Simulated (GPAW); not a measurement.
**TmBiTe3 monolayer: moments or none**

Aim: find out whether TmBiTe3 monolayer carries moments when they start parallel, and what they gain.

Method: PBE; plane waves with GPAW's PAW setups, scalar-relativistic, in GPAW 26.7.0.

## (1) Set-up

The cell holds 5 atoms: 1 Tm, 3 Te and 1 Bi. Cell: a = 4.384 Å, b = 4.384 Å, c = 22.408 Å, α = 90.0°, β = 90.0°, γ = 120.0°. It derives from TmBiTe3. one layer cut from the bulk crystal, unrelaxed, 15 A of vacuum. Vacuum lies along c.

## (2) Run 1 (ferro +)

Parallel moments need no larger cell; this start tests for a ferromagnetic state only.

Contents of order1.py:

```python
import json
import numpy as np
from ase import Atoms
from ase.parallel import paropen, parprint
from gpaw import GPAW

atoms = Atoms(['Tm', 'Te', 'Te', 'Bi', 'Te'],
    cell=[[4.38432, 0.0, 0.0],
         [-2.19216, 3.796932, 0.0],
         [0.0, 0.0, 22.408107]],
    scaled_positions=[[0.0, 0.0, 0.405491],
         [0.333333, 0.666667, 0.490674],
         [0.666667, 0.333333, 0.3347],
         [0.666667, 0.333333, 0.588781],
         [0.0, 0.0, 0.6653]],
    pbc=True,
    magmoms=[2.0, 0.0, 0.0, 0.0, 0.0])
atoms.calc = GPAW(mode={'name': 'pw', 'ecut': 700},
    xc='PBE',
    kpts={'size': (4, 4, 1), 'gamma': True},
    occupations={'name': 'fermi-dirac', 'width': 0.05},
    convergence={'density': 1e-05, 'energy': 1e-05},
    maxiter=200,
    eigensolver='davidson',
    symmetry={'tolerance': 1e-4},
    txt='order1.txt')
e = atoms.get_potential_energy(force_consistent=True)
res = {'free_energy': e, 'energy_sigma0': atoms.get_potential_energy(), 'fermi_energy': atoms.calc.get_fermi_level()}
res['moments'] = atoms.get_magnetic_moments().tolist()
res['total'] = atoms.get_magnetic_moment()
parprint('site moments (muB):', np.round(res['moments'], 3))
parprint(f"total moment: {res['total']:.3f} muB")
parprint(f'free energy: {e:.6f} eV')
atoms.calc.write('order1.gpw')
with paropen('results.json', 'w') as f:
    json.dump(res, f)
```

Started as:

```
OMP_NUM_THREADS=1 mpirun -n 2 gpaw python order1.py > order1.log
```

What it wrote:

```text
site moments (muB): [1.458 0.017 0.087 0.005 0.009]
total moment: 1.753 muB
free energy: -19.282118 eV

--- order1.txt ---
Input parameters:
  mode=PW(ecut=700),
  convergence={'density': 1e-05, 'energy': 1e-05},
  eigensolver=Davidson(niter=2),
  kpts=MonkhorstPack(size=(4, 4, 1), gamma=True),
  maxiter=200,
  occupations=Occupations(name='fermi-dirac', width=0.05),
  symmetry=Symmetry(tolerance=0.0001),
  xc=XC(name='PBE')

Diagonalizing LCAO Hamiltonian
Converting LCAO to pw mode

       Te

             Bi
         Te

       Tm

             Te

Atoms  # Å, Bohr magnetons
|   | symbol |         x |        y |         z |    initial magnetic moments |
|---|--------|-----------|----------|-----------|-----------------------------|
| 0 |     Tm |  0.000000 | 0.000000 |  9.086286 | ( 0.0000,  0.0000,  2.0000) |
| 1 |     Te | -0.000002 | 2.531289 | 10.995075 | ( 0.0000,  0.0000,  0.0000) |
| 2 |     Te |  2.192162 | 1.265643 |  7.499993 | ( 0.0000,  0.0000,  0.0000) |
| 3 |     Bi |  2.192162 | 1.265643 | 13.193468 | ( 0.0000,  0.0000,  0.0000) |
| 4 |     Te |  0.000000 | 0.000000 | 14.908114 | ( 0.0000,  0.0000,  0.0000) |

Unit cell  # Å
| periodic |         x |        y |         z |   lengths |     angles |
|----------|-----------|----------|-----------|-----------|------------|
|      yes |  4.384320 | 0.000000 |  0.000000 |  4.384320 |  90.000000 |
|      yes | -2.192160 | 3.796932 |  0.000000 |  4.384320 |  90.000000 |
|      yes |  0.000000 | 0.000000 | 22.408107 | 22.408107 | 120.000003 |

Number of symmetries: 6

BZ-sampling:
  Number of BZ points: 16
  Number of IBZ points: 4

  Monkhorst-Pack size: [4, 4, 1]
  Monkhorst-Pack shift: [0.125, 0.125, 0.0]

K-points  # in reciprocal-cell coordinates
|   |                                coordinates |     weight |
|---|--------------------------------------------|------------|
| 0 | (  0.00000000,   0.00000000,   0.00000000) | 0.06250000 |
| 1 | (  0.25000000,   0.00000000,   0.00000000) | 0.37500000 |
| 2 | (  0.50000000,   0.25000000,   0.00000000) | 0.37500000 |
| 3 | (  0.50000000,   0.50000000,   0.00000000) | 0.18750000 |

Plane wave coefficients: 15712
Cutoff: 700.0 eV

Spin-components: 2 (collinear spins)
Bands:           39
Projectors:      29
Spin-degeneracy: 1
Datatype:        complex128

Parallelization:
  kpt:    2
  domain: 1
  band:   1

Density:
  Valence electrons: 56.0
  Components: 2
  Grid points: [ 27  27 140]
  Charge: 0.0  # |e|

Potential:
  Grid points: [ 27  27 140]

species:
  Tm:
    name:    Thulium
    Z:       69.0
    valence: 23
    core:    46
    charge:  0.0  # [|e|]
    compensation charges:
      type: gauss
      rc: 0.35  # [Å]
      lmax: 2
    cutoffs:
      filter: 1.17  # [Å]
      core: 1.68  # [Å]
    projectors
    | kind |    occ | energy [eV] | rcut [Å] |
    |------|--------|-------------|----------|
    |   5s |  2.000 |     -53.378 |    1.164 |
    |   6s |  2.000 |      -3.876 |    1.164 |
    |   5p |  6.000 |     -26.904 |    1.164 |
    |   6p |  0.000 |      -1.121 |    1.164 |
    |   5d |  0.000 |      -0.790 |    1.164 |
    |   4f | 13.000 |      -3.087 |    1.164 |
    |    d |        |      26.422 |    1.164 |
    |    f |        |      24.124 |    1.164 |

    Using partial waves for Tm as LCAO basis

  Te:
    name:    Tellurium
    Z:       52.0
    valence: 6
    core:    46
    charge:  0.0  # [|e|]
    compensation charges:
      type: gauss
      rc: 0.36  # [Å]
      lmax: 2
    cutoffs:
      filter: 2.09  # [Å]
      core: 3.17  # [Å]
    projectors
    | kind |    occ | energy [eV] | rcut [Å] |
    |------|--------|-------------|----------|
    |   5s |  2.000 |     -15.089 |    1.180 |
    |   5p |  4.000 |      -5.955 |    1.196 |
    |    s |        |      12.123 |    1.180 |
    |    p |        |      21.256 |    1.196 |
    |    d |        |       0.000 |    1.238 |

    Using partial waves for Te as LCAO basis

  Bi:
    name:    Bismuth
    Z:       83.0
    valence: 15
    core:    68
    charge:  0.0  # [|e|]
    compensation charges:
      type: gauss
      rc: 0.38  # [Å]
      lmax: 2
    cutoffs:
      filter: 2.23  # [Å]
      core: 2.33  # [Å]
    projectors
    | kind |    occ | energy [eV] | rcut [Å] |
    |------|--------|-------------|----------|
    |   6s |  2.000 |     -14.385 |    1.286 |
    |   6p |  3.000 |      -4.580 |    1.275 |
    |   5d | 10.000 |     -27.119 |    1.349 |
    |    s |        |      12.827 |    1.286 |
    |    p |        |      22.631 |    1.275 |
    |    d |        |       0.093 |    1.349 |

    Using partial waves for Bi as LCAO basis

Reference energy: -1508408.627902  # eV

eigensolver:
  Davidson
  Converge bands: occupied
  niter=2

density mixing:
  MSR1-Mixer
  Pratt-step length: 0.05
  Maximum mixing coefficient: 0.75
  Old densities: 10
  SVD Regularization: 0.005
  Good broyden scale: 1.0
  Trust region scale: 1.0
  Backstep threshold: 4.0
  History deletion threshold: 6.0
  Fourier metric: weight=20.0, sigma=0.015

occupation numbers:
  Fermi-Dirac:
    width: 0.0500  # eV

poisson solver:
  ecut: 5600.0  # eV

xc functional:
  name: PBE with 2 nearest neighbor stencil

convergence criteria:
- Maximum integral of absolute [dens]ity change: 1e-05 electrons / valence electron
- Maximum [total energy] change in last 3 cyles: 1e-05 eV / valence electron
- Maximum integral of absolute [eigenst]ate change: 4e-08 eV^2 / valence electron
maximum number of iterations: 200

SCF iterations
|iter     |      energy | eigst |  dens |  magmom |
|---------|-------------|-------|-------|---------|
|iter:   1|       0s |  -44.910512 | -0.05 |       |  +1.8236|
|iter:   2|       9s |  -26.370907 | -1.24 | -0.69 |  +1.7394|
|iter:   3|      17s |  -35.780459 | +0.29 | -0.87 |  +1.4268|
|iter:   4|      26s |  -21.660270 | -0.21 | -0.49 |  +1.6596|
|iter:   5|      34s |  -19.488211 | -2.26 | -1.03 |  +1.6040|
|iter:   6|      43s |  -19.504679 | -1.95 | -1.24 |  +1.5813|
|iter:   7|      51s |  -19.459941 | -2.06 | -1.23 |  +1.6249|
|iter:   8|      60s |  -19.788936 | -1.66 | -1.21 |  +1.5722|
|iter:   9|      68s |  -19.517459 | -2.91 | -1.24 |  +1.5643|
|iter:  10|      77s |  -19.217078 | -2.07 | -1.35 |  +1.5773|
|iter:  11|      86s |  -19.258218 | -3.10 | -1.82 |  +1.5724|
|iter:  12|      94s |  -19.230681 | -3.48 | -1.73 |  +1.5853|
|iter:  13|     103s |  -19.233222 | -3.06 | -1.94 |  +1.6143|
|iter:  14|     112s |  -19.224349 | -4.08 | -1.97 |  +1.6359|
|iter:  15|     121s |  -19.217383 | -4.02 | -2.16 |  +1.6995|
|iter:  16|     130s |  -19.218760 | -4.58 | -2.73 |  +1.7222|
|iter:  17|     139s |  -19.217727 | -5.38 | -2.70 |  +1.7226|
|iter:  18|     147s |  -19.218194 | -5.52 | -2.94 |  +1.7409|
|iter:  19|     156s |  -19.218255c| -6.30 | -3.33 |  +1.7450|
|iter:  20|     165s |  -19.218165c| -6.79 | -3.39 |  +1.7476|
|iter:  21|     174s |  -19.218168c| -6.86 | -3.70 |  +1.7520|
|iter:  22|     183s |  -19.218225c| -7.52c| -4.01 |  +1.7528|
|iter:  23|     192s |  -19.218212c| -7.89c| -4.31 |  +1.7533|
|iter:  24|     200s |  -19.218227c| -8.35c| -4.65 |  +1.7534|
|iter:  25|     209s |  -19.218223c| -9.01c| -4.88 |  +1.7534|
|iter:  26|     217s |  -19.218223c| -9.36c| -5.20c|  +1.7534|

Converged in 26 steps
Energy contributions relative to reference atoms: (reference = -1508408.627902)

Energy contributions:
  Kinetic:          -9.996205
  Coulomb:           5.399979
  Zero:             -0.274808
  External:          0.000000
  Xc:              -14.283295
  Entropy:          -0.127790
  Spinorbit:         0.000000
  ----------------------------
  Free energy:     -19.282118
  Extrapolated:    -19.218223

dipole moment: (-17.493150, -35.627987, 0.181257)  # |e|*Ang

Total magnetic moment: (0.000000, 0.000000, 1.753353)

Local magnetic moments
|        x |        y |        z |
|----------|----------|----------|
| 0.000000 | 0.000000 | 1.457860 |  # Tm   0
| 0.000000 | 0.000000 | 0.016983 |  # Te   1
| 0.000000 | 0.000000 | 0.086516 |  # Te   2
| 0.000000 | 0.000000 | 0.004886 |  # Bi   3
| 0.000000 | 0.000000 | 0.009218 |  # Te   4

Fermi level: -0.518
Eigenvalues  # (at kpt = [0.000, 0.000, 0.000])
| band index |      eig [eV] | occ [0-1] |      eig [eV] | occ [0-1] |
|------------|---------------|-----------|---------------|-----------|
|          0 |       -50.521 |     1.000 |       -49.892 |     1.000 |
|        ... |               |           |               |           |
|         19 |        -1.758 |     1.000 |        -1.248 |     1.000 |
|         20 |        -1.747 |     1.000 |        -0.951 |     1.000 |
|         21 |        -1.735 |     1.000 |        -0.951 |     1.000 |
|         22 |        -1.735 |     1.000 |        -0.656 |     0.940 |
|         23 |        -1.619 |     1.000 |        -0.630 |     0.904 |
|         24 |        -1.563 |     1.000 |        -0.630 |     0.904 |
|         25 |        -1.562 |     1.000 |        -0.610 |     0.864 |
|         26 |        -0.992 |     1.000 |        -0.433 |     0.156 |
|         27 |        -0.365 |     0.045 |        -0.063 |     0.000 |
|         28 |        -0.365 |     0.045 |        -0.063 |     0.000 |
|         29 |         0.684 |     0.000 |         0.725 |     0.000 |
|         30 |         1.032 |     0.000 |         1.063 |     0.000 |
|         31 |         1.032 |     0.000 |         1.063 |     0.000 |
|         32 |         2.963 |     0.000 |         3.047 |     0.000 |
|         33 |         3.027 |     0.000 |         3.130 |     0.000 |
|        ... |               |           |               |           |
|         38 |         5.157 |     0.000 |         5.288 |     0.000 |

No gap
No difference between direct/indirect transitions
```

Elapsed: 3.9 min, on 2 MPI ranks of Arm Neoverse N1, shared host; peak memory 1 GiB; 7.8 min of CPU time.

Spin moment in the augmentation sphere by atom:

```
atom  spin moment in the augmentation sphere (μB)
 Tm1                                         1.46
 Te2                                         0.02
 Te3                                         0.09
 Bi4                                         0.00
 Te5                                         0.01
```

Numbers from this step:

```
magnetization : 1.753 μB
final state   : ferromagnetic
```

After 26 cycles the largest moment stands at 1.46 μB.

## (3) Run 2 (no spin polarisation)

A run without seeds gives the energy of the state without moments.

nospin.py is the script of step 2 with these lines changed:

```diff
@@ -15,4 +15,3 @@
          [0.0, 0.0, 0.6653]],
-    pbc=True,
-    magmoms=[2.0, 0.0, 0.0, 0.0, 0.0])
+    pbc=True)
 atoms.calc = GPAW(mode={'name': 'pw', 'ecut': 700},
@@ -25,11 +24,7 @@
     symmetry={'tolerance': 1e-4},
-    txt='order1.txt')
+    txt='nospin.txt')
 e = atoms.get_potential_energy(force_consistent=True)
 res = {'free_energy': e, 'energy_sigma0': atoms.get_potential_energy(), 'fermi_energy': atoms.calc.get_fermi_level()}
-res['moments'] = atoms.get_magnetic_moments().tolist()
-res['total'] = atoms.get_magnetic_moment()
-parprint('site moments (muB):', np.round(res['moments'], 3))
-parprint(f"total moment: {res['total']:.3f} muB")
 parprint(f'free energy: {e:.6f} eV')
-atoms.calc.write('order1.gpw')
+atoms.calc.write('nospin.gpw')
 with paropen('results.json', 'w') as f:
```

Started as:

```
OMP_NUM_THREADS=1 mpirun -n 2 gpaw python nospin.py > nospin.log
```

What it wrote:

```text
free energy: -18.995903 eV

--- nospin.txt ---
Input parameters:
  mode=PW(ecut=700),
  convergence={'density': 1e-05, 'energy': 1e-05},
  eigensolver=Davidson(niter=2),
  kpts=MonkhorstPack(size=(4, 4, 1), gamma=True),
  maxiter=200,
  occupations=Occupations(name='fermi-dirac', width=0.05),
  symmetry=Symmetry(tolerance=0.0001),
  xc=XC(name='PBE')

Diagonalizing LCAO Hamiltonian
Converting LCAO to pw mode

       Te

             Bi
         Te

       Tm

             Te

Atoms  # Å, Bohr magnetons
|   | symbol |         x |        y |         z |    initial magnetic moments |
|---|--------|-----------|----------|-----------|-----------------------------|
| 0 |     Tm |  0.000000 | 0.000000 |  9.086286 | ( 0.0000,  0.0000,  0.0000) |
| 1 |     Te | -0.000002 | 2.531289 | 10.995075 | ( 0.0000,  0.0000,  0.0000) |
| 2 |     Te |  2.192162 | 1.265643 |  7.499993 | ( 0.0000,  0.0000,  0.0000) |
| 3 |     Bi |  2.192162 | 1.265643 | 13.193468 | ( 0.0000,  0.0000,  0.0000) |
| 4 |     Te |  0.000000 | 0.000000 | 14.908114 | ( 0.0000,  0.0000,  0.0000) |

Unit cell  # Å
| periodic |         x |        y |         z |   lengths |     angles |
|----------|-----------|----------|-----------|-----------|------------|
|      yes |  4.384320 | 0.000000 |  0.000000 |  4.384320 |  90.000000 |
|      yes | -2.192160 | 3.796932 |  0.000000 |  4.384320 |  90.000000 |
|      yes |  0.000000 | 0.000000 | 22.408107 | 22.408107 | 120.000003 |

Number of symmetries: 6

BZ-sampling:
  Number of BZ points: 16
  Number of IBZ points: 4

  Monkhorst-Pack size: [4, 4, 1]
  Monkhorst-Pack shift: [0.125, 0.125, 0.0]

Plane wave coefficients: 15712
Cutoff: 700.0 eV

Spin-components: 1 (collinear spins)
Bands:           38
Projectors:      29
Spin-degeneracy: 2
Datatype:        complex128

Parallelization:
  kpt:    2
  domain: 1
  band:   1

Density:
  Valence electrons: 56.0
  Components: 1
  Grid points: [ 27  27 140]
  Charge: 0.0  # |e|

Potential:
  Grid points: [ 27  27 140]

[... setups left out ...]
Reference energy: -1508408.627902  # eV

eigensolver:
  Davidson
  Converge bands: occupied
  niter=2

density mixing:
  MSR1-Mixer
  Pratt-step length: 0.05
  Maximum mixing coefficient: 0.75
  Old densities: 10
  SVD Regularization: 0.005
  Good broyden scale: 1.0
  Trust region scale: 1.0
  Backstep threshold: 4.0
  History deletion threshold: 6.0
  Fourier metric: weight=20.0, sigma=0.015

occupation numbers:
  Fermi-Dirac:
    width: 0.0500  # eV

poisson solver:
  ecut: 5600.0  # eV

xc functional:
  name: PBE with 2 nearest neighbor stencil

convergence criteria:
- Maximum integral of absolute [dens]ity change: 1e-05 electrons / valence electron
- Maximum [total energy] change in last 3 cyles: 1e-05 eV / valence electron
- Maximum integral of absolute [eigenst]ate change: 4e-08 eV^2 / valence electron
maximum number of iterations: 200

SCF iterations
|iter     |      energy | eigst |  dens |
|---------|-------------|-------|-------|
|iter:   1|       0s |  -23.060681 | +0.01 |       |
|iter:   2|       5s |  -21.605670 | -0.83 | -0.98 |
|iter:   3|       9s |  -19.808790 | -2.01 | -1.03 |
|iter:   4|      13s |  -19.020057 | -1.91 | -1.25 |
|iter:   5|      17s |  -19.062021 | -2.33 | -1.46 |
|iter:   6|      22s |  -19.270484 | -2.07 | -1.44 |
|iter:   7|      26s |  -18.937648 | -2.50 | -1.40 |
|iter:   8|      30s |  -18.963797 | -2.57 | -1.65 |
|iter:   9|      35s |  -18.939136 | -3.63 | -1.88 |
|iter:  10|      39s |  -18.913456 | -3.49 | -2.04 |
|iter:  11|      43s |  -18.953595 | -3.52 | -2.30 |
|iter:  12|      47s |  -18.916512 | -3.81 | -2.03 |
|iter:  13|      52s |  -18.919566 | -4.84 | -2.87 |
|iter:  14|      56s |  -18.915910 | -4.92 | -2.65 |
|iter:  15|      60s |  -18.915892 | -5.77 | -3.37 |
|iter:  16|      64s |  -18.915820c| -6.18 | -3.53 |
|iter:  17|      69s |  -18.915378c| -6.34 | -3.59 |
|iter:  18|      73s |  -18.915440c| -7.30 | -4.06 |
|iter:  19|      77s |  -18.915458c| -7.79c| -4.70 |
|iter:  20|      81s |  -18.915458c| -8.26c| -5.09c|

Converged in 20 steps
Energy contributions relative to reference atoms: (reference = -1508408.627902)

Energy contributions:
  Kinetic:          -4.535782
  Coulomb:           0.728853
  Zero:             -0.393121
  External:          0.000000
  Xc:              -14.634962
  Entropy:          -0.160891
  Spinorbit:         0.000000
  ----------------------------
  Free energy:     -18.995903
  Extrapolated:    -18.915458

dipole moment: (-17.456882, -35.585577, 0.175983)  # |e|*Ang

Fermi level: -0.511
Eigenvalues  # (at kpt = [0.000, 0.000, 0.000])
| band index |      eig [eV] | occ [0-2] |
|------------|---------------|-----------|
|          0 |       -49.864 |     2.000 |
|        ... |               |           |
|         19 |        -1.294 |     2.000 |
|         20 |        -1.045 |     2.000 |
|         21 |        -1.045 |     2.000 |
|         22 |        -0.681 |     1.935 |
|         23 |        -0.677 |     1.930 |
|         24 |        -0.677 |     1.930 |
|         25 |        -0.669 |     1.918 |
|         26 |        -0.515 |     1.040 |
|         27 |        -0.151 |     0.001 |
|         28 |        -0.151 |     0.001 |
|         29 |         0.713 |     0.000 |
|         30 |         1.059 |     0.000 |
|         31 |         1.059 |     0.000 |
|         32 |         3.078 |     0.000 |
|         33 |         3.169 |     0.000 |
|         34 |         3.169 |     0.000 |
|        ... |               |           |
|         37 |         5.288 |     0.000 |

No gap
No difference between direct/indirect transitions
```

Run time: 92 s. Hardware: 2 MPI ranks; peak memory 0.77 GiB.

Read from the output:

```yaml
final_state: non-magnetic (no spin polarisation)
```

It lies 286 meV a seeded atom over the first start.

## (4) Ranking

These are free energies at a smearing of 0.05 eV, so its entropy term is in the differences. They are divided by the number of seeded atoms, so that cells of unlike size compare.

Orders:

```
               start    final state  typed order kept  energy over the lowest (meV a seeded atom)  largest site moment (μB)  net moment (μB a primitive cell)  mesh matched  CPU time (s)
             ferro +  ferromagnetic               yes                                           0                     1.458                             1.753           yes         466.6
no spin polarisation   non-magnetic                 -                                       286.2                         0                                 0           yes         183.4
```

## (5) Results

```
lower run                          : with moments
largest site moment                : 1.46 μB
energy gained by spin polarisation : 286 meV a seeded atom
```

In words: The crystal holds moments, up to 1.46 μB, and gains 286 meV a seeded atom by them. No antiferromagnetic order was tried, so the session says nothing on how the moments order. Open f shells have many stationary orbital fillings, so the state need not be the lowest, and spin-only moments miss the orbital part. Without a U the functional spreads the 4f electrons too much, so the state and its energies are unreliable.

[Logs and program files are shortened in this print: banners, set-up blocks, solver, clock and traceback lines can be left out without a mark of their own.]

[Logs are printed without paths, hosts, clocks, repeated set-up lines and the standing remarks that a program may print on its own settings, such as how far it seeks lower states.]

[Hosts, paths, dates, database ids (printed as entryN), source tags and the programs' standing remarks are cut or masked in the printed files.]

[Where a cell is said to come from a database of computed structures, the database is the Materials Project.]
